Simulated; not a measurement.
**Where the muon stops in MgSe**

Aim: the sites at which an implanted muon comes to rest in MgSe, and what a muon-spin experiment would see there. The muon is a hydrogen atom in the runs.

Program: an electronic-structure code. Level of theory: DFT, PBE, plane-wave PAW, PAW set soft_2, spin-polarised where the cell is neutral, scalar-relativistic. Results are calculated unless marked as measured.

### 1. The structure

The cell holds 13 atoms: 6 Se, 6 Mg and 1 H. Cell: a = 6.817 Å, b = 7.312 Å, c = 7.312 Å, α = 120.0°, β = 90.0°, γ = 90.0°. It derives from MgSe. Nearest the centre at fractional (0.197, 0.008, 0.000): H13 at 0.00 Å, Se1 at 2.70 Å, Se3 at 2.70 Å, Mg7 at 2.76 Å, Mg9 at 2.76 Å, Se2 at 2.78 Å, Mg8 at 2.84 Å, Mg10 at 3.14 Å. The cell carries charge +1.

### 2. Start at (0.197, 0.008, 0.000), cell charge +1

The muon is put into a void, 2.70 Å from the nearest atom. The cell has one electron fewer, as for a bare positive muon.

input.yaml reads:

```yaml
crystal:
  lattice:
    - [0.0, 0.0, 6.81671783]
    - [6.33220082, 3.65589785, 0.0]
    - [-6.33220082, 3.65589785, 0.0]
  atoms:
    - { symbol: Se, position: [0.37668776, 0.333333333, 0.333333333] }
    - { symbol: Se, position: [0.37668776, 0.666666667, 0.0] }
    - { symbol: Se, position: [0.37668776, 0.0, 0.666666667] }
    - { symbol: Se, position: [0.87668776, 0.333333333, 0.0] }
    - { symbol: Se, position: [0.87668776, 0.666666667, 0.666666667] }
    - { symbol: Se, position: [0.87668776, 0.0, 0.333333333] }
    - { symbol: Mg, position: [0.99831224, 0.333333333, 0.333333333] }
    - { symbol: Mg, position: [0.99831224, 0.666666667, 0.0] }
    - { symbol: Mg, position: [0.99831224, 0.0, 0.666666667] }
    - { symbol: Mg, position: [0.49831224, 0.333333333, 0.0] }
    - { symbol: Mg, position: [0.49831224, 0.666666667, 0.666666667] }
    - { symbol: Mg, position: [0.49831224, 0.0, 0.333333333] }
    - { symbol: H, position: [0.19707, 0.00805, 0.00015] }
total_charge: 1
kpoints:
  mp_grid: { grid: [2, 2, 2] }
scf:
  lower_state_search: "off"
  occupations: { method: fermi_dirac, width: 0.02 }
hamiltonian:
  xc: pbe
output:
  efg: { contact_densities: true, quadrupole_moments_barn: { Mg: 0.1994 } }
  forces: true
# [... lines on directions and stored grids left out ...]
relax:
  f_tol: 0.03
  max_steps: 35
```

On the command line:

```console
$ dft run input.yaml --threads 2 --pin off --max-ram 5120MiB --backend cpu --events-out ev --progress --plain --runs-dir out
```

Numbers of over 12 decimals in the logs are rounded to 6 here.

Output:

```text
Engine: dft, aarch64-unknown-linux-gnu
Pseudopotentials: kind: paw
Pseudopotential: Se, paw, valence charge 16, recommended cutoff 420 eV (normal), Se.paw
Pseudopotential: Mg, paw, valence charge 10, recommended cutoff 420 eV (normal), Mg.paw
Pseudopotential: H, paw, valence charge 1, recommended cutoff 420 eV (normal), H.paw
Functional definition: PBE
  parameter kappa = 0.804
  parameter beta = 0.066725
  exchange = pbe_x(kappa = kappa, mu = beta*pi^2/3)
  correlation = pbe_c(beta = beta)
Crystal: 13 atoms, lattice volume = 315.612 Å³
Basis set: ecut = 420 eV, 6143 PW (Γ), exchange–correlation on 96×100×100 points (8 copies of the dense FFT grid, shifted against one another)
Bands: 94, of which v1, the nominal top of the filled ones, is band 78 counted from 1 (77 counted from 0)
Symmetry: 1 space group operations
Space group: P1 (ITA 1), of the structure as read, at distance tolerance 6.8e-5 Å
k-points: 8
Non-local potential: Se, projectors of the file, l = 0: 2, l = 1: 2, l = 2: 3, l = 3: 1
Non-local potential: Mg, projectors of the file, l = 0: 3, l = 1: 2, l = 2: 1
Non-local potential: H, projectors of the file, l = 0: 2, l = 1: 1
PAW form: soft (Blöchl's): semilocal exchange-correlation on the pseudo side does not see the compensation charge
PAW one-centre angular grid: Se, 590 points (default); XC on 64 Gauss nodes
PAW one-centre angular grid: Mg, 110 points (default); XC on 64 Gauss nodes
PAW one-centre angular grid: H, 110 points (default); XC on 64 Gauss nodes
Initial density: superposition of atomic densities (neutral atoms scaled as one to the charged cell's electrons: chi_scale 0, normalization atom), corrected by the library's trained network
Initial wavefunctions: pseudopotential atomic-orbital guess
Functional: x = pbe(κ = 0.804, μ = 0.219515), c = pbe(β = 0.066725)
SCF iter   1: F=—  HF=-44392.017760 eV  |F-HF|=—  |Δ(HF+E_count)|=         —  Δρ=2.87e-2  dr2=4.85e0  ethr=1.77e-3  ⟨swp⟩=6.4  Hψ=3275  notcnv=0  defer=8
preconditioner: auto → Resta (q_TF=auto, 2.426 Å⁻¹)  ε∞=3.2  [insulator: Δε(μ)=1.353 eV  Ē_g=9.742 eV  σ=0.020 eV  W_gap=1.00  n_scr=70 (ndim 8)  ℏωp=14.5 eV  f_vac=0.102  D(μ)=0.00/eV (n_scr^D=0)  ε∞_Penn≈3.2]
SCF iter   2: F=—  HF=-44390.681167 eV  |F-HF|=—  |Δ(HF+E_count)|=    1.34e0  Δρ=9.68e-3  dr2=3.67e-1  ethr=1.77e-3  ⟨swp⟩=3.0  Hψ=1088  notcnv=0  defer=81
SCF iter   3: F=—  HF=-44390.543807 eV  |F-HF|=—  |Δ(HF+E_count)|=   1.37e-1  Δρ=4.87e-3  dr2=6.35e-2  ethr=2.36e-4  ⟨swp⟩=3.0  Hψ=877  notcnv=0  defer=81
SCF iter   4: F=—  HF=-44390.530402 eV  |F-HF|=—  |Δ(HF+E_count)|=   1.34e-2  Δρ=2.33e-3  dr2=4.14e-2  ethr=4.07e-5  ⟨swp⟩=3.0  Hψ=1523  notcnv=0  defer=83
[...]
relax step  24: F+E_penalty+E_count = -44392.68136259 eV  Δ(F+E_penalty+E_count) = -1.172e-4 eV  max|allowed force component| = 1.065e-2 eV/Å  Δτ_max = 0.0591 Å  (6 SCF iters, accepted)
NSCF: frozen V_eff on 8 k-points
[...]
SCF converged after 6 iterations
Free energy (F): -44392.681363 eV
Harris-Foulkes:  -44392.681363 eV  (|F-HF|=4.03e-8)
Internal energy: -44392.681363 eV  (E = F + TS)
E sigma→0 (E₀):  -44392.681363 eV
Fermi energy:    5.521208 eV
[...]
--- Forces (eV/Å), atoms counted from 1 ---
  atom   1  Se     0.01064715    -0.00683101    -0.00214314
  atom   2  Se    -0.00037441     0.00045670     0.00131454
  atom   3  Se     0.00019949    -0.00054874     0.00027988
  atom   4  Se     0.00167026    -0.00049895    -0.00118248
  atom   5  Se     0.00042176     0.00094465     0.00193607
  atom   6  Se    -0.00167506    -0.00140860    -0.00028219
  atom   7  Mg    -0.00112020     0.00124628     0.00120766
  atom   8  Mg     0.00091941     0.00076750     0.00010253
  atom   9  Mg     0.00108036    -0.00160261     0.00003948
  atom  10  Mg    -0.00660235     0.00231188    -0.00052555
  atom  11  Mg    -0.00096741    -0.00149263    -0.00305808
  atom  12  Mg     0.00145170    -0.00014854    -0.00097509
  atom  13  H     -0.00572036     0.00677285     0.00324857
  max |Σ_I F_I| component: 6.97e-5 eV/Å
--- PAW observables at the nuclei: V_zz in 10²¹ V/m², potentials from the cell's mean, atoms counted from 1 ---
[...]
atom  12  Mg V_zz =    +1.122930   η = 0.4067   by run symmetry: allowed   C_q = +5.4142 MHz
            electrostatic potential = -1099.257327 V   contact ρ = 7798.185389 e/Å³
  atom  13  H  V_zz =    +1.788746   η = 0.0429   by run symmetry: allowed
            electrostatic potential = -37.242314 V   contact ρ = 2.748672 e/Å³
--- Band table (eV; the first three rows and the last of 8) ---
  k-point 0: bands = [... 74 lower, 3.7087, 4.1195, 4.1565, 4.2558, 6.7865, 7.7546, 8.4687, 8.8945, ... 12 higher]
  k-point 1: bands = [... 74 lower, 3.7783, 3.8037, 3.8763, 3.9392, 7.5833, 8.7196, 8.8319, 9.1311, ... 12 higher]
  k-point 2: bands = [... 74 lower, 3.7574, 3.8164, 3.9032, 3.9946, 7.8048, 8.5367, 8.9550, 8.9816, ... 12 higher]
  k-point 7: bands = [... 74 lower, 3.5356, 3.5574, 3.5855, 3.7316, 7.7697, 8.2855, 8.7350, 9.0677, ... 12 higher]
--- Relaxed structure (24 steps of the walk, 23 accepted, 0 SCFs on fresh bases) ---
  F+E_penalty+E_count = -44392.68136259 eV   max|allowed force component| = 1.065e-2 eV/Å
  atoms:
    - { symbol: Se, position: [0.341918, 0.307636, 0.359581] }
    - { symbol: Se, position: [0.358521, 0.641805, -0.028031] }
    - { symbol: Se, position: [0.358309, -0.015880, 0.649104] }
    - { symbol: Se, position: [0.882678, 0.310258, 0.00075434] }
    - { symbol: Se, position: [0.860596, 0.647916, 0.669821] }
    - { symbol: Se, position: [0.858821, -0.029608, 0.331708] }
    - { symbol: Mg, position: [0.953442, 0.308796, 0.341891] }
    - { symbol: Mg, position: [0.984013, 0.646161, -0.0015128] }
    - { symbol: Mg, position: [0.983188, -0.026129, 0.662340] }
    - { symbol: Mg, position: [0.536039, 0.314782, -0.098153] }
    - { symbol: Mg, position: [0.492168, 0.670420, 0.661043] }
    - { symbol: Mg, position: [0.489284, -0.049926, 0.306486] }
    - { symbol: H, position: [0.348092, 0.281820, 0.145118] }
```

Run time: 1.9 min. Hardware: 2 threads of Arm Neoverse V2, shared host; peak memory 0.74 GiB.

Relaxation path (22 of 24):

| step | energy less that of the first step (eV) | largest force component (eV/Å) |
| --- | --- | --- |
| 1 | 0.0000 | 0.6613 |
| 2 | -0.3314 | 0.9544 |
| 3 | -0.6593 | 1.0448 |
| 4 | -0.9777 | 0.9213 |
| 5 | -1.2857 | 0.7867 |
| 6 | -1.5611 | 0.6853 |
| 8 | -1.9419 | 0.4803 |
| 9 | -2.0303 | 0.6952 |
| 10 | -2.1270 | 0.2112 |
| 11 | -2.1187 | 0.3373 |
| 12 | -2.1451 | 0.0337 |
| 13 | -2.1501 | 0.0361 |
| 14 | -2.1536 | 0.2057 |
| 15 | -2.1559 | 0.0848 |
| 16 | -2.1560 | 0.0570 |
| 17 | -2.1577 | 0.0888 |
| 19 | -2.1589 | 0.0286 |
| 20 | -2.1594 | 0.0353 |
| 21 | -2.1595 | 0.0182 |
| 22 | -2.1595 | 0.0183 |
| 23 | -2.1596 | 0.0056 |
| 24 | -2.1598 | 0.0107 |

Relaxation step 11 was tried and not accepted.

The atoms that moved most (Å):

| atom | dx | dy | dz | length |
| --- | --- | --- | --- | --- |
| H13 | 0.816 | 1.531 | 1.029 | 2.017 |
| Mg10 | 0.504 | -0.427 | 0.257 | 0.709 |
| Se1 | -0.329 | 0.002 | -0.237 | 0.405 |
| Mg7 | -0.210 | -0.058 | -0.306 | 0.375 |
| Mg12 | -0.146 | -0.281 | -0.062 | 0.322 |
| Se6 | -0.177 | -0.114 | -0.122 | 0.243 |
| Se2 | 0.020 | -0.193 | -0.124 | 0.230 |
| Mg9 | -0.138 | -0.111 | -0.103 | 0.205 |

The relaxed structure:

```
Se Mg H
1.0
     0.00000    0.00000    6.81672
     6.33220    3.65590    0.00000
    -6.33220    3.65590    0.00000
Se Mg H
6 6 1
Direct
  0.34192 0.30764 0.35958
  0.35852 0.64181 0.97197
  0.35831 0.98412 0.64910
  0.88268 0.31026 0.00075
  0.86060 0.64792 0.66982
  0.85882 0.97039 0.33171
  0.95344 0.30880 0.34189
  0.98401 0.64616 0.99849
  0.98319 0.97387 0.66234
  0.53604 0.31478 0.90185
  0.49217 0.67042 0.66104
  0.48928 0.95007 0.30649
  0.34809 0.28182 0.14512
```

Nearest to the muon at the end: Se 1.48 Å, Mg 2.30 Å, Mg 3.01 Å, Se 3.16 Å, Mg 3.33 Å, Se 3.38 Å. The second moment of the nuclear dipoles gives a zero-field width Δ of 0.030 μs⁻¹, carried by rare isotopes, so the decay isn't the Gaussian Kubo-Toyabe form.

### 3. Start at (0.197, 0.008, 0.000), neutral cell

The muon is put into a void, 2.70 Å from the nearest atom. The cell keeps the electron, as for muonium.

Edit input.yaml of step 2 so:

```diff
@@ -18,4 +18,5 @@
     - { symbol: Mg, position: [0.49831224, 0.0, 0.333333333] }
-    - { symbol: H, position: [0.19707, 0.00805, 0.00015] }
-total_charge: 1
+    - { symbol: H, position: [0.19707, 0.00805, 0.00015], spin: 0.8 }
+magnetization:
+  spin_polarized: true
 kpoints:
```

Output:

```text
[...]
Crystal: 13 atoms, lattice volume = 315.612 Å³
Basis set: ecut = 420 eV, 6143 PW (Γ), exchange–correlation on 96×100×100 points (8 copies of the dense FFT grid, shifted against one another)
Bands: 95, of which v1, the nominal top of the filled ones, is band 79 counted from 1 (78 counted from 0)
Symmetry: 1 space group operations
[...]
k-points: 8
[...]
Starting moments: Σ|m| = 0.8 μB on 1 of 13 sites
[...]
SCF iter   1: F=—  HF=-44387.363953 eV  |F-HF|=—  |Δ(HF+E_count)|=         —  Δρ=2.22e-2 (↑2.22e-2 ↓2.19e-2)  dr2=4.38e0  dr2_m=8.04e-3  M=1.000 μB ∫|m|=1.018 μB  β_m=1.00  ethr=2.78e-3  ⟨swp⟩=2.2  Hψ=8266  notcnv=0
[...]
spin=Collinear: Resta preconditioning applied to the charge; magnetization (m = ρ↑ − ρ↓) channel mixes plain (no charge-response kernel on spin).
[...]
--- Relaxed structure (9 steps of the walk, 9 accepted, 0 SCFs on fresh bases) ---
  F+E_penalty+E_count = -44386.17042073 eV   max|allowed force component| = 2.233e-2 eV/Å
  atoms:
    - { symbol: Se, position: [0.393022, 0.332581, 0.332369] }
    - { symbol: Se, position: [0.393137, 0.668175, 1.7712955409032727e-5] }
    - { symbol: Se, position: [0.393022, 0.000230266, 0.667662] }
    - { symbol: Se, position: [0.889202, 0.350148, 1.5771136133796437e-5] }
    - { symbol: Se, position: [0.889430, 0.650475, 0.650471] }
    - { symbol: Se, position: [0.889433, 1.9804955352809017e-5, 0.349557] }
    - { symbol: Mg, position: [1.015676, 0.312916, 0.313005] }
    - { symbol: Mg, position: [1.016098, 0.689076, 1.438007196435942e-5] }
    - { symbol: Mg, position: [1.015673, -7.47595321153316e-5, 0.687015] }
    - { symbol: Mg, position: [0.510829, 0.334288, 1.6692051989092294e-5] }
    - { symbol: Mg, position: [0.511514, 0.666147, 0.665782] }
    - { symbol: Mg, position: [0.511520, 0.000381587, 0.334251] }
    - { symbol: H, position: [0.018514, 0.00368579, -2.710934400051014e-5] }
[key lines of the parts left out:]
SCF converged after 7 iterations
Magnetization: 1.0000 μB (79.0000 up, 78.0000 down)
Free energy (F): -44386.170421 eV
Fermi energy:    5.067780 eV
```

It took 1.8 min on 2 threads; peak memory 0.88 GiB; 3.6 min of CPU time.

Relaxation path:

| step | energy less that of the first step (eV) | largest force component (eV/Å) |
| --- | --- | --- |
| 1 | 0.0000 | 0.1328 |
| 2 | -0.0308 | 0.1018 |
| 3 | -0.0544 | 0.0846 |
| 4 | -0.0732 | 0.0889 |
| 5 | -0.0938 | 0.0984 |
| 6 | -0.1147 | 0.0834 |
| 7 | -0.1294 | 0.0378 |
| 8 | -0.1322 | 0.0351 |
| 9 | -0.1328 | 0.0223 |

The atoms that moved most (Å):

| atom | dx | dy | dz | length |
| --- | --- | --- | --- | --- |
| H13 | -0.027 | -0.017 | -1.217 | 1.218 |
| Mg8 | 0.142 | 0.082 | 0.121 | 0.204 |
| Mg9 | -0.129 | 0.074 | 0.118 | 0.190 |
| Mg7 | -0.001 | -0.149 | 0.118 | 0.190 |
| Se4 | 0.106 | 0.062 | 0.085 | 0.150 |
| Se6 | -0.103 | 0.059 | 0.087 | 0.147 |
| Se5 | 0.000 | -0.118 | 0.087 | 0.147 |
| Se2 | 0.009 | 0.006 | 0.112 | 0.113 |

The relaxed structure:

```cif
data_structure
_symmetry_space_group_name_H-M 'P 1'
_symmetry_Int_Tables_number 1
_cell_length_a 6.8167
_cell_length_b 7.3118
_cell_length_c 7.3118
_cell_angle_alpha 120.000
_cell_angle_beta 90.000
_cell_angle_gamma 90.000
_cell_volume 315.61
loop_
_atom_site_label
_atom_site_type_symbol
_atom_site_fract_x
_atom_site_fract_y
_atom_site_fract_z
_atom_site_occupancy
Se1 Se 0.39302 0.33258 0.33237 1
Se2 Se 0.39314 0.66818 0.00002 1
Se3 Se 0.39302 0.00023 0.66766 1
Se4 Se 0.88920 0.35015 0.00002 1
Se5 Se 0.88943 0.65047 0.65047 1
Se6 Se 0.88943 0.00002 0.34956 1
Mg7 Mg 0.01568 0.31292 0.31300 1
Mg8 Mg 0.01610 0.68908 0.00001 1
Mg9 Mg 0.01567 0.99993 0.68702 1
Mg10 Mg 0.51083 0.33429 0.00002 1
Mg11 Mg 0.51151 0.66615 0.66578 1
Mg12 Mg 0.51152 0.00038 0.33425 1
H13 H 0.01851 0.00369 0.99997 1
```

Nearest to the muon at the end: Mg 2.27 Å, Mg 2.28 Å, Mg 2.30 Å, Se 2.68 Å, Se 2.72 Å, Se 2.72 Å. The cell keeps 1.00 μB; muon coupling A_iso 2779 MHz.

### 4. Start at (0.565, 0.440, 0.331), cell charge +1

The muon is put 1.51 Å from its nearest atom, a rough guess at a bonding site. The cell has one electron fewer, as for a bare positive muon.

Edit input.yaml of step 3 so:

```diff
@@ -18,5 +18,4 @@
     - { symbol: Mg, position: [0.49831224, 0.0, 0.333333333] }
-    - { symbol: H, position: [0.19707, 0.00805, 0.00015], spin: 0.8 }
-magnetization:
-  spin_polarized: true
+    - { symbol: H, position: [0.56536, 0.43985, 0.33082] }
+total_charge: 1
 kpoints:
@@ -31,3 +30,2 @@
   forces: true
-# [... lines on directions and stored grids left out ...]
 relax:
```

Output:

```text
[...]
Crystal: 13 atoms, lattice volume = 315.612 Å³
Basis set: ecut = 420 eV, 6143 PW (Γ), exchange–correlation on 96×100×100 points (8 copies of the dense FFT grid, shifted against one another)
Bands: 94, of which v1, the nominal top of the filled ones, is band 78 counted from 1 (77 counted from 0)
Symmetry: 1 space group operations
[...]
k-points: 8
[...]
SCF iter   1: F=—  HF=-44392.754109 eV  |F-HF|=—  |Δ(HF+E_count)|=         —  Δρ=1.81e-2  dr2=1.28e0  ethr=1.77e-3  ⟨swp⟩=6.2  Hψ=3214  notcnv=0  defer=23
[...]
SCF iter   7: F=-44392.161616 eV  HF=-44392.161615 eV  |F-HF|=7.85e-7  |Δ(HF+E_count)|=   3.85e-5  Δρ=2.14e-5  dr2=1.46e-6  ethr=1.42e-8  ⟨swp⟩=4.0  Hψ=2600  notcnv=0
SCF 1 converged in 7 iterations: F = -44392.161616 eV  dr2 = 1.46e-6
[...]
atom  13  H  V_zz =    +1.428786   η = 0.1099   by run symmetry: allowed
            electrostatic potential = -36.544768 V   contact ρ = 2.635463 e/Å³
--- Relaxed structure (12 steps of the walk, 12 accepted, 0 SCFs on fresh bases) ---
  F+E_penalty+E_count = -44392.65225826 eV   max|allowed force component| = 2.849e-2 eV/Å
  atoms:
    - { symbol: Se, position: [0.380897, 0.314416, 0.338958] }
    - { symbol: Se, position: [0.372522, 0.659470, 0.014967] }
    - { symbol: Se, position: [0.372332, -0.022280, 0.652997] }
    - { symbol: Se, position: [0.871563, 0.342985, -0.00265311] }
    - { symbol: Se, position: [0.872309, 0.678858, 0.670118] }
    - { symbol: Se, position: [0.899664, 0.017174, 0.334064] }
    - { symbol: Mg, position: [0.981229, 0.357165, 0.333248] }
    - { symbol: Mg, position: [0.996300, 0.675179, -0.000467936] }
    - { symbol: Mg, position: [0.996013, 0.00883002, 0.668261] }
    - { symbol: Mg, position: [0.499176, 0.310430, -0.039676] }
    - { symbol: Mg, position: [0.499482, 0.680018, 0.703825] }
    - { symbol: Mg, position: [0.530652, -0.027169, 0.333917] }
    - { symbol: H, position: [0.543222, 0.444774, 0.323262] }
[key lines of the parts left out:]
SCF converged after 6 iterations
Free energy (F): -44392.652258 eV
Fermi energy:    5.549289 eV
```

Run time: 50 s. Hardware: 2 threads; peak memory 0.73 GiB.

The steps of the relaxation:

| step | energy less that of the first step (eV) | largest force component (eV/Å) |
| --- | --- | --- |
| 1 | 0.0000 | 1.2373 |
| 2 | -0.4488 | 0.1929 |
| 3 | -0.4758 | 0.1330 |
| 4 | -0.4825 | 0.0653 |
| 5 | -0.4868 | 0.1147 |
| 6 | -0.4902 | 0.0154 |
| 7 | -0.4902 | 0.0154 |
| 8 | -0.4905 | 0.0081 |
| 9 | -0.4906 | 0.0040 |
| 10 | -0.4906 | 0.0017 |
| 11 | -0.4906 | 0.0029 |
| 12 | -0.4906 | 0.0285 |

The atoms that moved most (Å):

| atom | dx | dy | dz | length |
| --- | --- | --- | --- | --- |
| Mg12 | -0.176 | -0.097 | 0.220 | 0.298 |
| Mg10 | 0.106 | -0.229 | 0.006 | 0.252 |
| Mg11 | -0.151 | 0.185 | 0.008 | 0.239 |
| Mg7 | 0.151 | 0.087 | -0.116 | 0.210 |
| Se6 | 0.104 | 0.065 | 0.157 | 0.199 |
| H13 | 0.079 | -0.010 | -0.151 | 0.171 |
| Se1 | -0.155 | -0.049 | 0.029 | 0.165 |
| Se2 | -0.140 | 0.028 | -0.028 | 0.146 |

Nearest to the muon at the end: Se 1.50 Å, Mg 2.34 Å, Mg 2.45 Å, Mg 3.06 Å, Se 3.08 Å, Se 3.17 Å. The second moment of the nuclear dipoles gives a zero-field width Δ of 0.030 μs⁻¹, carried by rare isotopes, so the decay isn't the Gaussian Kubo-Toyabe form.

[end of part 1 of 2]

[Logs are printed without paths, hosts, clocks, repeated set-up lines and the standing remarks that a program may print on its own settings, such as how far it seeks lower states.]

[Hosts, paths, dates, database ids (printed as entryN), source tags and the programs' standing remarks are cut or masked in the printed files.]
